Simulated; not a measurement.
# Quasiparticle gap of P (layers cut from the bulk crystal), part 2 of 2

How far does one-shot GW move the HSE06 gap of P (layers cut from the bulk crystal)?

HSE06, then G0W0 on it, plane waves, PAW. Known limits of the many-body steps: finite bands, screening cutoff and k mesh; no spin-orbit coupling in G0W0.

So far. Step 2 (The starting point: HSE06): Over mesh and listed points the gap is 1.411 eV, direct, at k = Γ.

In doubt: masses and optical values from hybrid runs of this build are listed as unsure (step 3), which bears on the screening that GW takes from such a start.

## 3. G0W0 on the 6×8×1 mesh

G0W0 replaces the xc potential by a self-energy built once from the orbitals of the start. Levels are corrected in the window of bands that the input names, at points of the mesh.

This step: G0W0 on HSE06, plane waves, PAW.

The input, input.yaml:

```yaml
crystal:
  lattice:
    - [4.4396593299, 0.0, 0.0]
    - [0.0, 3.2973472277, 0.0]
    - [0.0, 0.0, 27.4]
  atoms:
    - { symbol: P, position: [0.4175149717, 0.3983795, 0.4612761587] }
    - { symbol: P, position: [0.0824850283, 0.8983795, 0.4612761587] }
    - { symbol: P, position: [0.9175149717, 0.8983795, 0.5387238413] }
    - { symbol: P, position: [0.5824850283, 0.3983795, 0.5387238413] }
  periodic: [true, true, false]
kpoints:
  mp_grid: { grid: [6, 8, 1] }
hamiltonian:
  xc: hse06
  pseudopotentials: { kind: paw, paw: { folder: "./paw" } }
scf:
  occupations: { method: fixed }
gw:
  n_empty_bands: 302
  ecut_chi: 48.0
  qp_bands: [v2, c2]
  qp_kpoints: band_edges
  screening: { model: contour_deformation }
```

Started as:

```sh
$ dft run input.yaml --threads 3 --pin off --max-ram 92160MiB --backend cuda --events-out ev --progress --plain --runs-dir out --devices 1 --max-vram 13GiB
```

Numbers of over 12 decimals in the logs are rounded to 6 here.

The program printed:

```text
GPUs: using 1 of 1 available (devices: 1).
[...]
GPU FFT provider: cuFFT
GPU libraries: cuBLAS 13.8.2, cuFFT 12.4.0, cuSOLVER 12.3.4
Crystal: 4 atoms, lattice volume = 401.111 Å³
Basis set: ecut = 420 eV, 7891 PW (Γ)
Bands: 14, of which v1, the nominal top of the filled ones, is band 10 counted from 1 (9 counted from 0)
Symmetry: 8 space group operations
[...]
k-points: 20 of 48
[...]
GPU buffer pool allocated for 138240 grid points (all kernels)
[...]
SCF iter   3: F=—  HF=-3022.626640 eV  |F-HF|=—  |Δ(HF+E_count)|=   2.33e-2  Δρ=1.06e-3  dr2=1.58e-2  ethr=6.52e-5  ⟨swp⟩=4.1  Hψ=1541  notcnv=0  defer=1
eigensolver tolerance schedule calibrated: the retry pair's looser diagonalisation under-reported the residual by θ = 0.17 (0.16/decade); ethr = c·dr2/N_el runs at the constant in force after the calibration composes with the one it found (an armed cap, an earlier calibration), c = 4.1e-2
SCF iter   4: F=—  HF=-3022.622821 eV  |F-HF|=—  |Δ(HF+E_count)|=   3.82e-3  Δρ=4.10e-4  dr2=2.14e-3  ethr=3.25e-5  ⟨swp⟩=3.9  Hψ=898  notcnv=0
[...]
SCF iter   6: F=-3022.622285 eV  HF=-3022.622285 eV  |F-HF|=1.59e-7  |Δ(HF+E_count)|=   2.84e-6  Δρ=2.20e-5  dr2=1.61e-6  ethr=1.33e-7  ⟨swp⟩=4.3  Hψ=1073  notcnv=0  defer=1
SCF 1 stopped early in 6 iterations: F = -3022.622285 eV  dr2 = 1.61e-6
[...]
GPU FFT provider: cuFFT
GPU libraries: cuBLAS 13.8.2, cuFFT 12.4.0, cuSOLVER 12.3.4
[...]
GPU buffer pool allocated for 138240 grid points (all kernels)
[...]
Frozen-core exchange: fock
SCF iter   1: F=—  HF=-3024.417121 eV  |F-HF|=—  |Δ(HF+E_count)|=         —  Δρ=1.83e-3  dr2=1.34e-2  ethr=8.04e-8  ⟨swp⟩=10.8  Hψ=2351  notcnv=0
[...]
SCF iter   6: F=-3024.420788 eV  HF=-3024.420788 eV  |F-HF|=3.79e-8  |Δ(HF+E_count)|=   1.39e-5  Δρ=5.43e-6  dr2=2.85e-6  ethr=8.04e-8  ⟨swp⟩=3.0  Hψ=846  notcnv=0
SCF 2 stopped early in 6 iterations: F = -3024.420788 eV  dr2 = 2.85e-6
[...]
hybrid outer 1: dexx = +1.109e-2 eV, tail = 6.25e-6 eV
GPU FFT provider: cuFFT
GPU libraries: cuBLAS 13.8.2, cuFFT 12.4.0, cuSOLVER 12.3.4
GPU buffer pool allocated for 138240 grid points (all kernels)
[...]
Frozen-core exchange: fock
SCF iter   1: F=—  HF=-3024.420702 eV  |F-HF|=—  |Δ(HF+E_count)|=         —  Δρ=1.07e-5  dr2=5.80e-7  ethr=1.56e-7  ⟨swp⟩=3.2  Hψ=684  notcnv=0
[...]
SCF iter   2: F=-3024.420702 eV  HF=-3024.420702 eV  |F-HF|=3.07e-8  |Δ(HF+E_count)|=   9.80e-8  Δρ=2.63e-6  dr2=8.58e-8  ethr=1.96e-10  ⟨swp⟩=2.8  Hψ=1668  notcnv=0  defer=1
SCF 3 converged in 2 iterations: F = -3024.420702 eV  dr2 = 8.58e-8
[...]
NSCF: frozen V_eff on 20 k-points
Exchange-term sweep: 0 of 20 (spin, k) points
Exchange-term sweep: 1 of 20 (spin, k) points
Exchange-term sweep: 2 of 20 (spin, k) points
Exchange-term sweep: 3 of 20 (spin, k) points
Exchange-term sweep: 4 of 20 (spin, k) points
Exchange-term sweep: 5 of 20 (spin, k) points
Exchange-term sweep: 6 of 20 (spin, k) points
Exchange-term sweep: 7 of 20 (spin, k) points
Exchange-term sweep: 8 of 20 (spin, k) points
Exchange-term sweep: 9 of 20 (spin, k) points
Exchange-term sweep: 10 of 20 (spin, k) points
Exchange-term sweep: 11 of 20 (spin, k) points
Exchange-term sweep: 12 of 20 (spin, k) points
Exchange-term sweep: 13 of 20 (spin, k) points
Exchange-term sweep: 14 of 20 (spin, k) points
Exchange-term sweep: 15 of 20 (spin, k) points
Exchange-term sweep: 16 of 20 (spin, k) points
Exchange-term sweep: 17 of 20 (spin, k) points
Exchange-term sweep: 18 of 20 (spin, k) points
Exchange-term sweep: 19 of 20 (spin, k) points
Exchange-term sweep: 20 of 20 (spin, k) points
G₀W₀ screening: q 1/20
[... further progress lines ...]
[...]
Free energy (F): -3024.420702 eV
Frozen-core exchange: fock
[...]
Internal energy: -3024.420702 eV  (E = F + TS)
E sigma→0 (E₀):  -3024.420702 eV
Fermi energy:    -5.348571 eV
[...]
--- Band table (eV; the first three rows and the last of 20) ---
  k-point 0: bands = [... 6 lower, -9.1396, -7.4014, -7.2756, -5.3486, -3.9522, -3.0718]
  k-point 1: bands = [... 6 lower, -10.0629, -8.1573, -7.3108, -5.4185, -3.7552, -2.0074]
  k-point 2: bands = [... 6 lower, -9.8283, -8.6037, -7.2301, -5.8671, -3.4041, -3.1791]
  k-point 19: bands = [... 6 lower, -10.7140, -10.7140, -6.8083, -6.8083, -2.1621, -2.1621]
  the weakly bound empty levels are not read free of the cell's end (exact_exchange)
  guard bands above this table: 2 of the run's 14 bands. The solve was not asked for them (output.publish_guard_bands: true or output.eigenvalues: true publishes all)
--- G₀W₀: contour deformation, 6 samples at zero and on the imaginary axis and 1 off it, 48 q-points, 302 empty bands' worth ---
  eigenvalues of the whole cell's RPA ε∞ on this k-mesh (on a slab, of 1 + 4πα/V) = 1.1542, 2.6673, 3.2094; static W/v taken at q = 0 is 0.557216
  gw.qp_kpoints: band_edges: 10 of 20 stored k-points solved, in 1 pass; an edge of the gap read off the rows below is read off those points alone
    valence top: of the k-points left out ik 11 came nearest to being solved in a further pass, in band 10 (counted from 1, as in the quasiparticle table): it holds the edge there only if its correction is more favourable than any solved in that band by at least 0.678 eV; those differ by 0.078 eV
    conduction bottom: of the k-points left out ik 4 came nearest to being solved in a further pass, in band 11 (counted from 1, as in the quasiparticle table): it holds the edge there only if its correction is more favourable than any solved in that band by at least 0.590 eV; those differ by 0.140 eV
    ik  band        ε_KS         Σx   Σc(E_QP)       V_xc       Z   E_QP_lin       E_QP  E_QP is
     0     9     -7.2756   -16.9783     1.6230   -15.4480  0.7598    -7.1831    -7.1829  root
     0    10     -5.3486   -15.3329     1.1497   -14.1350  0.7611    -5.3967    -5.3966  root
     0    11     -3.9522    -7.3705    -2.8762   -10.7661  0.7744    -3.4245    -3.4329  root
     0    12     -3.0718    -7.6294    -3.5253   -11.7597  0.7723    -2.4539    -2.4668  root
     1     9     -7.3108   -14.9830     1.8126   -13.0428  0.7388    -7.4391    -7.4385  root
     1    10     -5.4185   -15.6252     1.2243   -14.3653  0.7597    -5.4541    -5.4540  root
     1    11     -3.7552    -7.3280    -2.9480   -10.7982  0.7733    -3.2245    -3.2332  root
     1    12     -2.0074    -8.4323    -3.7027   -12.7595  0.7519    -1.3674    -1.3829  root
     2     9     -7.2301   -15.3913     1.8132   -13.4898  0.7417    -7.3186    -7.3184  root
     2    10     -5.8671   -15.7469     1.3590   -14.3543  0.7551    -5.9008    -5.9008  root
     2    11     -3.4041    -7.9327    -3.2858   -11.7902  0.7701    -2.8216    -2.8325  root
     2    12     -3.1791    -7.2593    -3.1511   -10.9399  0.7692    -2.6403    -2.6497  root
     3     9     -7.5585   -15.4822     1.8123   -13.6120  0.7353    -7.6165    -7.6164  root
     3    10     -6.7334   -15.5799     1.5715   -13.9608  0.7448    -6.7811    -6.7810  root
     3    11     -3.6375    -7.6578    -3.0882   -11.2726  0.7738    -3.1021    -3.1109  root
     3    12     -2.8477    -7.0381    -3.4880   -11.0524  0.7703    -2.3121    -2.3216  root
     5     9     -6.5951   -15.4459     1.5586   -13.8035  0.7495    -6.6792    -6.6789  root
     5    10     -6.2443   -14.9935     1.2918   -13.6352  0.7514    -6.3108    -6.3106  root
     5    11     -3.2098    -7.3391    -2.8945   -10.7346  0.7710    -2.7001    -2.7089  root
     5    12     -2.9254    -7.5098    -3.5826   -11.6953  0.7718    -2.3094    -2.3225  root
     9     9     -7.0746   -15.6415     1.7581   -13.8228  0.7415    -7.1353    -7.1352  root
     9    10     -7.0746   -15.6415     1.7581   -13.8228  0.7415    -7.1353    -7.1352  root
     9    11     -3.3787    -7.4081    -3.3144   -11.2610  0.7728    -2.8307    -2.8403  root
     9    12     -3.3787    -7.4081    -3.3144   -11.2610  0.7728    -2.8307    -2.8403  root
    10     9     -7.5368   -15.3992     1.8806   -13.4690  0.7250    -7.5866    -7.5863  root
    10    10     -5.6636   -15.9418     1.3129   -14.6121  0.7617    -5.6804    -5.6804  root
    10    11     -2.6734    -7.6753    -3.4360   -11.7017  0.7688    -2.0702    -2.0831  root
    10    12     -2.6293    -9.1446    -3.5665   -13.3923  0.7680    -1.9310    -1.9481  root
    13     9     -7.4557   -15.2487     1.8772   -13.2782  0.7342    -7.5492    -7.5489  root
    13    10     -6.5958   -15.6400     1.6540   -13.9229  0.7471    -6.6590    -6.6588  root
    13    11     -2.7476    -7.6767    -3.3906   -11.6212  0.7675    -2.1826    -2.1936  root
    13    12     -1.9241    -7.1284    -3.5686   -11.2460  0.7584    -1.3636    -1.3751  root
    16     9     -6.3527   -16.0497     1.4934   -14.5545  0.7558    -6.3544    -6.3544  root
    16    10     -6.3527   -16.0497     1.4934   -14.5545  0.7558    -6.3544    -6.3544  root
    16    11     -1.7595    -8.5243    -3.7555   -12.9210  0.7546    -1.1017    -1.1183  root
    16    12     -1.7595    -8.5243    -3.7555   -12.9210  0.7546    -1.1017    -1.1183  root
    19     9     -6.8083   -15.5801     1.7494   -13.7507  0.7433    -6.8886    -6.8883  root
    19    10     -6.8083   -15.5801     1.7494   -13.7507  0.7433    -6.8886    -6.8883  root
    19    11     -2.1621    -7.1625    -3.4710   -11.1862  0.7643    -1.5977    -1.6095  root
    19    12     -2.1621    -7.1625    -3.4710   -11.1862  0.7643    -1.5977    -1.6095  root
```

The job ended after 3.4 min (1 × NVIDIA H100 80GB HBM3 (shared by 6 runs) with 3 threads of AMD EPYC 7R13 (Zen 3), shared host; peak memory 2.7 GiB; 3.3 min of CPU time).

Numbers from this step:

- bands summed: 312
- plane waves in the screening matrix: 309
- q-points in the mesh: 48
- G0W0 gap over the corrected points: 1.964 eV
- k of the valence top: 0, 0, 0
- k of the conduction bottom: 0, 0, 0
- starting gap on the mesh: 1.396 eV
- Z at the valence top: 0.7611
- Z at the conduction bottom: 0.7744
- least direct G0W0 gap over the corrected points: 1.964 eV

Over 10 of 20 irreducible mesh points the G0W0 gap is 1.964 eV, direct, at k = Γ. The HSE06 gap of this run on the mesh is 1.396 eV. The two states that bound the G0W0 gap lie that far apart at the start, so the correction of the gap is 1.964 − 1.396 = +0.568 eV. The start of this run differs from the step before in mesh (4×6×1 and 6×8×1).

Labels follow the order of the start: v1 is the top filled band, c1 the lowest empty one; levels that stay degenerate share a row, the window can cut a multiplet, doubted levels are not marked in this list, bands outside the window were not corrected, and the list may be a part of the corrected levels. The levels before and after the correction (eV, zero at the valence-band top of each column):

```
       conduction bottom  valence top
HSE06               1.40         0.00
 G0W0               1.96         0.00
```

```
       level  occupation  energy (eV)
HSE06   Γ v2           2       -1.927
HSE06   Γ v1           2        0.000
HSE06   Γ c1           0        1.396
HSE06   Γ c2           0        2.277
 G0W0   Γ v2           2       -1.786
 G0W0   Γ v1           2        0.000
 G0W0   Γ c1           0        1.964
 G0W0   Γ c2           0        2.930
```

The parts of the quasiparticle energy for the two states that bound the G0W0 gap, in eV on the run's own scale (QP = start + Σx + Σc − Vxc, with Σc at the quasiparticle energy):

```
             edge  k  band   start       Σx      Σc      Vxc      Z      QP
      valence top  Γ    10  −5.349  −15.333   1.150  −14.135  0.761  −5.397
conduction bottom  Γ    11  −3.952   −7.370  −2.876  −10.766  0.774  −3.433
```

For a hybrid start, Vxc holds its share of exact exchange.

## 4. Side by side

Each gap is the least one over the points named; times are wall times on shared hosts, not benchmarks. A G0W0 time includes the run's own self-consistent start. Runs with listed points see these and the mesh alone, so an edge that moves elsewhere is missed.

```
     level   mesh       files, cutoff  bands summed, screening                            points  gap (eV)  valence top  conduction bottom  least direct gap (eV)     time
     HSE06  4×6×1  soft_1 PAW, 420 eV                        -            mesh and listed points     1.411            Γ                  Γ                  1.411     39 s
G0W0@HSE06  6×8×1  soft_1 PAW, 420 eV               312, 48 eV  10 of 20 irreducible mesh points     1.964            Γ                  Γ                  1.964  3.4 min
```

## 5. Outcome

| Item | Value |
| --- | --- |
| HSE06 gap over mesh and listed points | 1.411 eV, direct, at k = Γ |
| G0W0@HSE06 gap over 10 of 20 irreducible mesh points | 1.964 eV, direct, at k = Γ |
| GW settings | 6×8×1 mesh, 302 empty bands, screening to 48 eV |
| known limits | finite bands, screening cutoff and k mesh; no spin-orbit coupling in G0W0 |

**Reading.** Over 10 of 20 irreducible mesh points the G0W0 gap is 1.964 eV, direct, at k = Γ. The HSE06 gap of this run on the mesh is 1.396 eV. The two states that bound the G0W0 gap lie that far apart at the start, so the correction of the gap is 1.964 − 1.396 = +0.568 eV. The valence state moves by −5.397 − (−5.349) = −0.048 eV and the conduction state by −3.433 − (−3.952) = +0.519 eV, on the run's own scale; how far single levels stand from their limit in bands is not shown. Both edges that HSE06 shows over mesh and listed points lie at k points where levels were corrected. Levels at other points were not corrected, so a lower G0W0 gap elsewhere in the zone is not ruled out. No second run with other bands and screening cutoff is shown, so the distance to the basis limit is not known. On another start, G0W0@PBE runs of this series (6×8×1 mesh, soft_1 PAW; not shown as steps) give 1.431 eV with 117 bands and 24 eV, 1.400 eV with 312 bands and 48 eV, 1.513 eV with 661 bands and 80 eV and 1.554 eV with 1207 bands and 120 eV. The program doubts an edge level of G0W0@PBE with 117 bands (6×8×1, soft_1 PAW). The program doubts an edge level of G0W0@PBE with 1207 bands (6×8×1, soft_1 PAW). G0W0 on other starts in this series, not shown as steps and not all at these settings: 1.400 eV on PBE (6×8×1, soft_1 PAW, 312 bands, 48 eV). The G0W0 runs are scalar-relativistic. No pair of G0W0 runs that differ in the mesh alone is shown (6×8×1 is a supercell whose nearest images lie 26 Å apart), so the error from the mesh is not known here. G0W0 is shown with one set of atomic data (soft_1 PAW), so the error from the files is not known here.

[Paths, hosts, dates, memory and timing lines, banners, echoed tables and standing remarks are left out of the program output.]

[Logs are printed without paths, hosts, clocks, repeated set-up lines and the standing remarks that a program may print on its own settings, such as how far it seeks lower states.]

[Runs of the session that timed out or met a known fault of the program may be left out.]

[Cells called generated may have been cut or substituted from an entry of the Crystallography Open Database or the Materials Project.]

[Hosts, paths, dates, database ids (printed as entryN), source tags and the programs' standing remarks are cut or masked in the printed files.]
